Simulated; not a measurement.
# Bilayer CaHBr: surface electronic structure, part 4 of 4

Wanted: the bands by layer, the work function or ionisation potential, and valence spectra of bilayer CaHBr.

DFT, LDA, plane-wave PAW, default files, scalar-relativistic.

So far, gap on the k-mesh (eV): step 2 (the crystal that the slab is cut from) 3.44.

### 4. Bands by layer (continued)

The planar mean, electrostatic potential oscillates, so the rows of the table below give means over windows of 1 Å about each position, cut where the curve ends. Its maxima inside the range that stand out by 2 % of the span (Å: eV): 8.8: -4.62, 10.1: 1.14, 10.8: 1.16, 12.2: -5.77, 14.1: 4.15, 16.0: -5.77, 17.3: 1.16, 18.0: 1.14, 19.3: -4.62. Its minima: 8.1: -7.74, 9.2: -6.07, 10.5: -0.00609, 11.9: -6.38, 12.9: -8.22, 15.2: -8.22, 16.3: -6.38, 17.6: -0.00609, 18.9: -6.07, 20.1: -7.74.

From the valence-band maximum. Planar mean, electrostatic potential against z; means over each step:

z (Å), planar mean, electrostatic potential (eV) and a bar from the least value:
```
        0       6.82 ##############################
        1       6.82 ##############################
        2       6.82 ##############################
        3       6.82 ##############################
        4       6.82 ##############################
        5       6.82 ##############################
        6       6.69 ##############################
        7       3.77 #######################
        8      -6.30 #
        9      -5.33 ###
       10      -0.68 #############
       11      -0.63 #############
       12      -6.04 #
       13      -6.50 
       14       2.67 #####################
       15      -5.57 ##
       16      -6.34 
       17      -1.34 ############
       18      -0.13 ##############
       19      -5.15 ###
       20      -6.55 
       21       2.51 ####################
       22       6.62 ##############################
       23       6.81 ##############################
       24       6.82 ##############################
       25       6.82 ##############################
       26       6.82 ##############################
       27       6.82 ##############################
```

Shapes are the site's partial DOS without matrix elements, which overweights lines from ligand s bands. The intensity by emission energy less the core level's binding energy, zero at the valence-band maximum; read off at these points; values in % of the unpolarised maximum:

```csv
emission energy less the core level's binding energy (eV),Br K-beta valence,"Br K-beta valence, E along x","Br K-beta valence, E along y","Br K-beta valence, E along z",Br L3-N1
-21.0,0.918,0.969,0.969,0.817,1.39
-20.0,1.20,1.29,1.29,1.02,2.28
-19.0,1.31,1.41,1.41,1.11,2.91
-18.0,1.21,1.27,1.27,1.08,3.47
-17.0,1.20,1.24,1.24,1.13,5.46
-16.0,1.30,1.33,1.33,1.25,10.6
-15.0,1.50,1.52,1.52,1.46,28.0
-14.0,1.76,1.78,1.78,1.73,85.3
-13.0,2.03,2.05,2.05,1.99,66.4
-12.0,2.38,2.40,2.40,2.32,20.0
-11.0,2.89,2.93,2.93,2.81,8.42
-10.0,3.64,3.69,3.69,3.53,4.55
-9.0,4.76,4.84,4.84,4.60,2.85
-8.0,6.52,6.64,6.64,6.27,1.97
-7.0,9.49,9.70,9.70,9.07,1.47
-6.0,15.1,15.5,15.5,14.3,1.19
-5.0,26.8,27.7,27.7,25.2,1.19
-4.0,49.8,51.9,51.9,45.8,1.99
-3.0,77.9,81.0,81.0,71.7,2.22
-2.0,99.1,100.0,100.0,97.4,1.67
-1.9,99.7,100,100,98.5,1.63
-1.8,99.9,100,100,99.2,1.59
-1.7,99.7,99.9,99.9,99.4,1.55
-1.0,87.1,85.5,85.5,90.2,1.09
0.0,53.5,49.2,49.2,62.3,0.638
1.0,27.7,25.2,25.2,32.6,0.403
```

Recipe: projected DOS times atomic cross section and asymmetry factor (unpolarised light, 45° from the beam), occupied states only, Fermi edge at 77 K, a Lorentzian width of 0.1 eV growing by 0.03 eV per eV of binding energy, and a resolution of 0.1 eV. Each atom is damped by exp[−depth/(λ cos θ)], θ = 30° from the normal, λ from the universal curve. Curves are cut 10 eV under the photon energy, above any shell that the free atom's threshold puts out of reach, or at the lower edge of the window: 11.2 eV at 21.2 eV, 21.5 eV at 100 eV, 21.5 eV at 1486.7 eV, 21.5 eV at 5950 eV and 21.5 eV at 8047.8 eV. A star in tables and legends marks shells that hold the states left over by the projection (1.9 % of the filled ones), a stand-in for orbitals that the files don't project on. Matrix elements of the solid and inelastic losses aren't modelled, nor non-dipole terms, which matter above 3 keV.

Share of each shell in the spectrum's area (%), by photon energy:

```csv
shell,21.2 eV,100 eV,1486.7 eV,5950 eV,8047.8 eV
Br 4s,0.0,7.6,15.7,35.6,41.8
Br 4p,81.9,13.0,34.9,38.3,36.6
Ca 3p,0.0,73.6,48.8,25.3,20.8
H 1s,12.8,1.5,0.0,0.0,0.0
Ca 3d*,5.3,3.8,0.1,0.0,0.0
```

Cross sections used, in Mb an electron:

```csv
shell,21.2 eV,100 eV,1486.7 eV,5950 eV,8047.8 eV
Br 4s,-,0.072,0.0013,7.8e-5,3.9e-5
Br 4p,3.2,0.032,8.7e-4,2.4e-5,9.9e-6
Ca 3p,-,0.22,0.0011,1.5e-5,5.2e-6
H 1s,1.9,0.019,3.0e-6,2.7e-8,9.6e-9
Ca 3d*,3.3,0.23,3.2e-5,9.2e-8,2.4e-8
```

Regions along c: top from 18.2 to 24.2 Å, middle from 12.2 to 16.0 Å.

States with weight above 0.08 nearest the zero at M of the zone, within the window kept, -4.2 to 6.2 eV (levels that the program groups as degenerate share a row):

```csv
E (eV),"weight, total","weight, top","weight, middle"
-3.72,2.00,0.00,1.83
-2.64,2.00,0.99,0.00
-2.64,2.00,0.99,0.00
-2.23,2.00,0.01,1.67
-2.16,2.00,0.01,1.40
-1.54,2.00,0.96,0.01
-1.04,2.00,0.15,0.05
-0.98,2.00,0.15,0.13
4.20,2.00,0.26,0.49
4.90,2.00,0.52,0.17
```

States with weight above 0.08 nearest the zero at Γ of the zone, within the window kept, -4.2 to 6.2 eV (levels that the program groups as degenerate share a row):

```csv
E (eV),"weight, total","weight, top","weight, middle"
-2.78,1.00,0.24,0.33
-1.94,1.00,0.29,0.25
-1.78,2.00,0.00,1.86
-0.90,2.00,0.99,0.01
-0.90,2.00,1.00,0.00
-0.81,1.00,0.26,0.15
-0.72,2.00,0.00,1.81
-0.24,1.00,0.11,0.04
-0.23,1.00,0.11,0.03
-0.05,1.00,0.14,0.39
```

States with weight above 0.08 nearest the zero at X of the zone, within the window kept, -4.2 to 6.2 eV (levels that the program groups as degenerate share a row):

```csv
E (eV),"weight, total","weight, top","weight, middle"
-4.02,2.00,0.03,1.51
-3.38,2.00,0.83,0.06
-2.20,2.00,0.33,0.47
-1.72,2.00,0.51,0.46
-1.33,2.00,0.00,1.76
-0.91,2.00,0.99,0.00
-0.69,2.00,0.35,0.24
-0.23,2.00,0.26,0.61
4.47,2.00,0.58,0.20
4.84,2.00,0.23,0.54
```

The largest force component on a free atom is 0.097 eV/Å. The relaxation held a dispersion term that this run leaves out, so the two needn't agree; the term doesn't enter the levels.

### 5. Results

- ionisation potential: 6.82 eV
- electron affinity (Kohn–Sham): 3.13 eV

**Reading.** The valence top of bilayer CaHBr lies 6.82 eV below the vacuum and the lowest empty level 3.13 eV. The gap on the path is indirect, from a point between Γ and X to Γ. The scalar-relativistic gap is 0.25 eV wider than in the crystal as given, the usual direction, since the bands that disperse along the stacking narrow in few sheets; relaxation of the sheet may add to it. At 21.2 eV the valence spectrum has its highest listed peaks within 10.8 eV at 0.3 eV (Br 4p), 0.8 eV (Br 4p), 1.3 eV (Br 4p), 1.9 eV (Br 4p) and 3.6 eV (Br 4p). At 1486.7 eV the valence spectrum has its highest listed peaks within 13 eV at 0.3 eV (Br 4p), 0.9 eV (Br 4p), 1.3 eV (Br 4p), 1.8 eV (Br 4p) and 3.6 eV (Br 4p), and the deeper Ca 3p line at 19.4 eV is higher still (without the spin–orbit splitting that a measurement shows). The shell named is the one with most of the intensity, cross sections included, not always the one with most states there. In the main run, from 1486.7 eV towards hard X-rays the Br 4s share grows by 26 points, as its cross section falls more slowly with photon energy than those of the shells it gains on. The affinity uses the Kohn–Sham gap, which is too small, so the true affinity is lower and the true ionisation potential usually higher.

What the underlying runs cost (CaHBr, cutoff 420 eV), all on 4 threads of Intel Xeon at 2.60GHz (Ice Lake), shared host:

| run | level | atoms | k-mesh | dense mesh | wall time |
| --- | --- | --- | --- | --- | --- |
| SCF, fields at the nuclei and DOS | LDA | 6 | 8×8×4 | 10×10×6 | 4.5 s |
| cell relaxation | LDA+D3(BJ) | 12 | 6×6×1 | – | 25 s |
| SCF, states at listed k-points, fields at the nuclei and DOS | LDA | 12 | 8×8×1 | – | 13 s |

[Logs are printed without paths, hosts, clocks, repeated set-up lines and the standing remarks that a program may print on its own settings, such as how far it seeks lower states.]

[Hosts, paths, dates, database ids (printed as entryN), source tags and the programs' standing remarks are cut or masked in the printed files.]

[Maps of the electrostatic potential energy from the program leave out the sawtooth potential of an applied field or a dipole correction, so their vacuum need not be flat; work functions include it.]
